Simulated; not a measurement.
# EuNi2As2: Hubbard U from linear response

Aim: a Hubbard U for Eu and Ni in EuNi2As2 from linear response.

Main program and level: unnamed code; functionals named at each step; plane waves, collinear spin, no spin–orbit coupling.

This is a report of a sequence of runs, with most program output left out.

## (1) The starting structure

Symmetry: I4/mmm, No. 139, tetragonal system. The conventional cell has a = 4.087 Å, b = 4.087 Å, c = 10.127 Å, α = 90.00°, β = 90.00°, γ = 90.00°. Nearest to Eu lie 10 As at 3.20 to 3.69 Å and 8 Ni at 3.25 Å. Nearest to Ni lie 4 As at 2.35 Å and 4 Ni at 2.89 Å and 4 Eu at 3.25 Å. As has 4 Ni at 2.35 Å and 5 As at 2.74 to 3.71 Å and 5 Eu at 3.20 to 3.69 Å nearest. Farther neighbours are not listed.

The cell comes from a database of computed structures, and need not be the one that the compound takes in experiment.

## (2) The magnetic state

The response depends on the magnetic state, so a state is chosen first, with a typed U.

One start converged, under PBE with U = 6.12 eV on Eu f.

Input file input.yaml:

```yaml
crystal:
  lattice:
    - [-2.04371919, 2.04371919, 5.063389507]
    - [2.04371919, -2.04371919, 5.063389507]
    - [2.04371919, 2.04371919, -5.063389507]
  atoms:
    - { symbol: Eu, position: [0.0, 0.0, 0.0], spin: 7.0 }
    - { symbol: Ni, position: [0.75, 0.25, 0.5], spin: 1.0 }
    - { symbol: Ni, position: [0.25, 0.75, 0.5], spin: 1.0 }
    - { symbol: As, position: [0.63540339, 0.63540339, 0.0] }
    - { symbol: As, position: [0.36459661, 0.36459661, 0.0] }
magnetization:
  spin_polarized: true
kpoints:
  mp_grid: { grid: [13, 13, 13] }
hamiltonian:
  xc: pbe
  hubbard: { sites: [{ species: Eu, l: f, u_eff: 6.12 }] }
scf:
  occupations: { method: fermi_dirac, width: 0.1 }
output:
  eigenvalues: true
```

Launch:

```bash
$ dft run input.yaml --threads 2 --pin off --max-ram 5120MiB --backend cpu --events-out ev --progress --plain --runs-dir out
```

Run time: 3.5 min. Hardware: 2 threads of Arm Neoverse V1, shared host; peak memory 1.7 GiB; 6.8 min of CPU time.

Spin moment in the sphere by atom:

```csv
atom,spin moment in the sphere (μB)
Eu1,6.89
Ni2,0.00
Ni3,0.00
As4,-0.02
As5,-0.02
```

## (3) PBE

A run without U, to see what the plain functional makes of this start.

Input file input.yaml:

```yaml
crystal:
  lattice:
    - [-2.04371919, 2.04371919, 5.063389507]
    - [2.04371919, -2.04371919, 5.063389507]
    - [2.04371919, 2.04371919, -5.063389507]
  atoms:
    - { symbol: Eu, position: [0.0, 0.0, 0.0], spin: 7.6 }
    - { symbol: Ni, position: [0.75, 0.25, 0.5] }
    - { symbol: Ni, position: [0.25, 0.75, 0.5] }
    - { symbol: As, position: [0.63540339, 0.63540339, 0.0] }
    - { symbol: As, position: [0.36459661, 0.36459661, 0.0] }
magnetization:
  spin_polarized: true
kpoints:
  mp_grid: { grid: [14, 14, 14] }
hamiltonian:
  xc: pbe
scf:
  occupations: { method: fermi_dirac, width: 0.1 }
output:
  eigenvalues: true
```

Elapsed: 2.5 min, on 2 threads; peak memory 1.5 GiB.

Numbers from this step:

* magnetization: 6.771 μB
* final state: ferromagnetic
* largest moment: 6.655 μB

## (4) PBE, one cell

The cheapest recipe shifts the site in the one cell.

Edit input.yaml of step 3 so:

```diff
@@ -14,5 +14,9 @@
 kpoints:
-  mp_grid: { grid: [14, 14, 14] }
+  mp_grid: { grid: [10, 10, 10] }
 hamiltonian:
   xc: pbe
+  hubbard:
+    sites:
+      - { species: Eu, l: f, u_eff: linear-response }
+      - { species: Ni, l: d, u_eff: linear-response }
 scf:
```

It took 5.2 min on 2 threads; peak memory 1.5 GiB.

Site by site:

```csv
site,electrons,χ₀ (1/eV),χ (1/eV),U (eV)
Eu1,6.732,-0.9199,-0.1411,5.93
Ni2 and 1 alike,8.915,-0.5171,-0.09197,8.87
```

For Eu1 the on-site elements alone give 1/χ₀ − 1/χ = 6.00 eV, the inverses of the full matrices 5.64 eV, and the program reports 5.93 eV, after an interpolation towards a dense mesh that it makes on unshifted meshes and on single cells of several shells. The state, moments and gap printed next belong to the closing SCF at this U.

Numbers from this step:

```
magnetization  : 7.001 μB
final state    : ferromagnetic
largest moment : 6.874 μB
```

U on Eu is 5.93 eV. All images of the site are shifted together here, so the value is not converged.

## (5) PBE, q-mesh 2×2×2

A mesh of wavevectors stands for a supercell in which the shifted site is farther from its images.

Edit input.yaml of step 4 so:

```diff
@@ -21,2 +21,3 @@
       - { species: Ni, l: d, u_eff: linear-response }
+    lr: { qmesh: [2, 2, 2] }
 scf:
```

Wall time 22 min (2 threads); peak memory 3.5 GiB.

The run was stopped unfinished when the time set aside for it ran out, so what it printed is not taken as a result.

## (6) PBE, shifted q-mesh 2×2×2

A mesh of wavevectors stands for a supercell in which the shifted site is farther from its images; shifted off q = 0, it leaves out the wavevector at which all images move together.

Edit input.yaml of step 5 so:

```diff
@@ -14,3 +14,3 @@
 kpoints:
-  mp_grid: { grid: [10, 10, 10] }
+  mp_grid: { grid: [12, 12, 12] }
 hamiltonian:
@@ -21,3 +21,3 @@
       - { species: Ni, l: d, u_eff: linear-response }
-    lr: { qmesh: [2, 2, 2] }
+    lr: { qmesh: [2, 2, 2], qmesh_shift: [0.5, 0.5, 0.5] }
 scf:
```

Run time: 15 min. Hardware: 2 threads; peak memory 4.6 GiB.

The run was stopped unfinished when the time set aside for it ran out, so what it printed is not taken as a result.

## (7) Comparison

3 further runs (PBE, one cell, self-consistent, PBE, q-mesh 2×2×2, ortho-atomic projectors and PBE, q-mesh 2×2×2, all-electron-atomic projectors) did not converge, ran out of time or were refused, and are not shown.

```csv
run,k-mesh,state of the response,U(Eu) (eV),U(Ni) (eV),largest moment at that U (μB),CPU time
PBE,14×14×14,-,0,0,6.66,4.8 min
"PBE, one cell",10×10×10,chosen order,5.93,8.87,6.87,10 min
```

## (8) What came out

```yaml
u_eu: 5.93 eV
```

What this shows: Linear response puts U for Eu in EuNi2As2 at 5.9 eV (PBE, one cell); no second recipe is at hand, so this account does not test its convergence. On one cell a shifted site acts on its own images, and only a mesh of wavevectors or a supercell can show how far that value is converged. The magnetic states on which the responses were measured: chosen order; 1 start finished among the 2 run to choose the order.

[Logs and program files are shortened in this print: banners, set-up blocks, solver, clock and traceback lines can be left out without a mark of their own.]

[Logs are printed without paths, hosts, clocks, repeated set-up lines and the standing remarks that a program may print on its own settings, such as how far it seeks lower states.]

[Hosts, paths, dates, database ids (printed as entryN), source tags and the programs' standing remarks are cut or masked in the printed files.]

[Where a cell is said to come from a database of computed structures, the database is the Materials Project.]
